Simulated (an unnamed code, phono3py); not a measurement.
# ZnS (F-43m): solver, mesh and scattering choices in phono3py, part 4 of 4

The second- and third-order constants of ZnS come from an earlier supercell run; what does phono3py make of them?

Measurements to reproduce:
- thermal conductivity 27 W/m/K near room temperature (given in “Combining the AFLOW GIBBS and Elastic Libraries to efficiently and robustly screen thermo-mechanical properties of solids”, 2017, arXiv:1611.05714)

The unnamed code and phono3py 4.10.0; DFT LDA, scalar-relativistic, plane waves, PAW; PAW set soft_1 (the session's first sound run).

So far, κ at 300 K (W/m/K): step 3 (relaxation-time solution) 64.3; step 8 (q-mesh of the transport sums 11×11×11) 73.8; step 9 (q-mesh of the transport sums 15×15×15) 63.2; step 10 (q-mesh of the transport sums 19×19×19) 66.0; step 13 (boundary mean free path 0.01 micrometre) 3.52.

The database entry behind the starting cell differs from later determinations by our own check (about 0.1 % short), so it need not match the best structure at ambient conditions.

## 16. Two-phonon phase space, third order supercell 4×4×4, supercell 8×8×8 (continued)

Level of this step: DFT LDA, scalar-relativistic, plane waves, PAW; PAW set soft_1; phono3py on the unnamed code's force constants (phono3py).

Table of joint density of states at Gamma by frequency; read off at these points:

```
frequency (THz)  absorption class (1/THz)  decay class (1/THz)
           0.00                         0                    0
           0.27                      6.11               6.6e-4
           0.54                      3.99              0.00265
           1.07                      6.09               0.0133
           1.61                     0.964               0.0358
           2.41                      2.76               0.0900
           2.94                      3.01                0.155
           3.48                      3.89                0.273
           3.75                      5.07                0.369
           4.02                      2.41                0.503
           4.55                      2.38                0.984
           5.09                      1.17                 1.32
           5.62                     0.532                 1.97
           6.16                      4.42                 1.91
           6.96                      9.81                0.902
           7.50                      3.51                0.706
           8.03                      2.41                 1.46
           8.57                     0.553                 1.75
           9.10                     0.175                 1.79
           9.64                    0.0504                0.219
          10.17                         0                0.454
          10.98                         0                 1.45
          11.51                         0                 3.70
          12.05                         0                 4.78
          12.58                         0                 5.67
          13.12                         0                 5.17
          13.65                         0                 1.76
          14.19                         0                0.966
          14.99                         0                 3.11
          15.53                         0                 2.18
          16.06                         0                 1.94
          16.60                         0              0.00803
          17.13                         0                    0
          17.67                         0                0.452
          18.20                         0                 1.34
          18.74                         0                 4.37
          19.54                         0                 4.33
          20.08                         0                 2.49
          20.61                         0                0.778
          21.15                         0                    0
```

Distinct peaks of the joint density of states at Gamma (absorption class) stand at 0.27, 1.07, 3.75 and 6.96 THz; the one at 6.96 THz is strongest.

## 17. A faulty attempt, third order supercell 4×4×4, supercell 8×8×8

This input was changed on purpose, to see how the program answers.

The input, phono3py.yaml:

```yaml
phono3py:
  version: "4.10.0"
  frequency_unit_conversion_factor: 15.633302
  symmetry_tolerance: 1.00000e-05

physical_unit:
  atomic_mass: "AMU"
  length: "angstrom"

space_group:
  type: "F-43m"
  number: 216
  Hall_symbol: "F -4 2 3"

primitive_matrix:
- [  1.000000000000000,  0.000000000000000,  0.000000000000000 ]
- [  0.000000000000000,  1.000000000000000,  0.000000000000000 ]
- [  0.000000000000000,  0.000000000000000,  1.000000000000000 ]

supercell_matrix:
- [   4,   0,   0 ]
- [   0,   4,   0 ]
- [   0,   0,   4 ]

# [primitive_cell block left out]
unit_cell:
  lattice:
  - [     0.000000000000000,     2.648356991800000,     2.648356991800000 ] # a
  - [     2.648356991800000,     0.000000000000000,     2.648356991800000 ] # b
  - [     2.648356991800000,     2.648356991800000,     0.000000000000000 ] # c
  points:
  - symbol: Zn # 1
    coordinates: [  0.250000000000000,  0.250000000000000,  0.250000000000000 ]
    mass: 65.380000
    reduced_to: 1
  - symbol: S # 2
    coordinates: [  0.000000000000000,  0.000000000000000,  0.000000000000000 ]
    mass: 32.060000
    reduced_to: 2

# [supercell block left out]
phonon_supercell_matrix:
- [   8,   0,   0 ]
- [   0,   8,   0 ]
- [   0,   0,   8 ]

# [phonon_primitive_cell block left out]
# [phonon_supercell block left out]
nac:
  born_effective_charge:
  - # 1 (Zn)
    - [  1.898162144777372,  0.000000000000000,  0.000000000000000 ]
    - [  0.000000000000000,  1.898162144777372,  0.000000000000000 ]
    - [  0.000000000000000,  0.000000000000000,  1.898162144777372 ]
  - # 2 (S)
    - [ -1.898162144777372,  0.000000000000000,  0.000000000000000 ]
    - [  0.000000000000000, -1.898162144777372,  0.000000000000000 ]
    - [  0.000000000000000,  0.000000000000000, -1.898162144777372 ]
  dielectric_constant:
    - [  6.175003990077526,  0.000000000000000,  0.000000000000000 ]
    - [  0.000000000000000,  6.175003990077526,  0.000000000000000 ]
    - [  0.000000000000000,  0.000000000000000,  6.175003990077525 ]
  unit_conversion_factor: 14.399645
```

Run with:

```bash
$ phono3py phono3py.yaml --mesh 9 9 9 --br --isotope --mv 1e-4 1e-4 1e-4 --ts 300
```

Output:

```text
[banner, memory and clock lines left out]
Rust backend (phonors) using rayon (8 threads).
Running in phono3py.load mode.
Spglib version 2.8.0
----------------------------- General settings -----------------------------
Run mode: conductivity-RTA
HDF5 data compression filter: gzip
Crystal structure was read from "phono3py.yaml".
Supercell (dim): [4 4 4]
Phonon supercell (dim-fc2): [8 8 8]
Primitive matrix:
  [1. 0. 0.]
  [0. 1. 0.]
  [0. 0. 1.]
Spacegroup: F-43m (216)
Use -v option to watch primitive cell, unit cell, and supercell structures.
NAC parameters were read from "phono3py.yaml".
fc3 was read from "fc3.hdf5".
fc2 was read from "fc2.hdf5".
----------------------------- Force constants ------------------------------
Max drift of fc3: 0.00000600 (xzy) 0.00000600 (xzy) 0.00000600 (xyz)
Max drift of fc2: -0.00001600 (xx) -0.00001600 (xx)
--------------------------- Calculation settings ---------------------------
Non-analytical term correction (NAC): True
NAC unit conversion factor:  14.39964
BZ integration: Tetrahedron-method
Temperature:  300.0
Cutoff frequency: 0.01
Mesh sampling: [ 9 9 9 ]
Generating grid system ... [ 9 9 9 ]
fc3-r2q-transformation over three atoms: True
--------------------------- Phonon calculations ----------------------------
  PRB 50, 13035(R) (1994), PRB 55, 10355 (1997)
  G-cutoff distance: 1.24, Number of G-points: 307, Lambda: 0.32
Running harmonic phonon calculations...
-------------------- Lattice thermal conductivity (RTA) --------------------
Running heat capacity calculations...
Running velocity calculations...
Running isotope scattering calculations with tetrahedron method...
ValueError: mass_variances must have shape (num_band / 3,)
```

Wall time 14 s (8 threads of AMD EPYC 7R43, shared host); peak memory 0.27 GiB.

The run ended with an error.

The program's message: “ValueError: mass_variances must have shape (num_band / 3,)”

The fault put into the input: one mass variance too many.

## 18. Summary of results

| Quantity | Value |
| --- | --- |
| κ at 300 K, RTA, natural isotopes, mesh 21×21×21 | 64.3 W/m/K |
| κ at 300 K, RTA, pure, mesh 21×21×21 | 88.2 W/m/K |

On these constants κ of ZnS at 300 K is 64.3 W/(m K) in the base run, by relaxation time. The full solution gives 66.4 W/(m K) (unnamed code's run on the same constants, with coherences). On the same constants and mesh the unnamed code's figure, which includes its coherence part, and phono3py's, which doesn't, differ by up to 1.8 %; no usable coherence part from phono3py is at hand on this mesh. The last step of the mesh series (15 to 19) moves κ at 300 K by +4.4 %, while the coarsest mesh gives 38 % of the densest value. Normal processes make 42 % of the three-phonon scattering at 300 K, weighting modes by their heat capacity. A boundary length of 0.01 µm leaves 5 % of κ at 300 K. A measured thermal conductivity near room temperature is 27 W/m/K (arXiv:1611.05714); the calculated 66.4 W/m/K differs by +146 %. Four-phonon, defect and boundary scattering, which are left out, would lower the calculated value; thermal expansion is left out too. The PAW files were made for PBE and are used here under another functional, for which the program regenerates the frozen cores.

[Logs are printed without paths, hosts, clocks, repeated set-up lines and the standing remarks that a program may print on its own settings, such as how far it seeks lower states.]

[Hosts, paths, dates, database ids (printed as entryN), source tags and the programs' standing remarks are cut or masked in the printed files.]

[A step with changed settings may run another functional than the one named; its input shows which.]

[Pressures of single members of a volume series are the stress at the run's cutoff; with an incomplete basis they can lie off −dE/dV of the same runs, and they are not shown converged.]
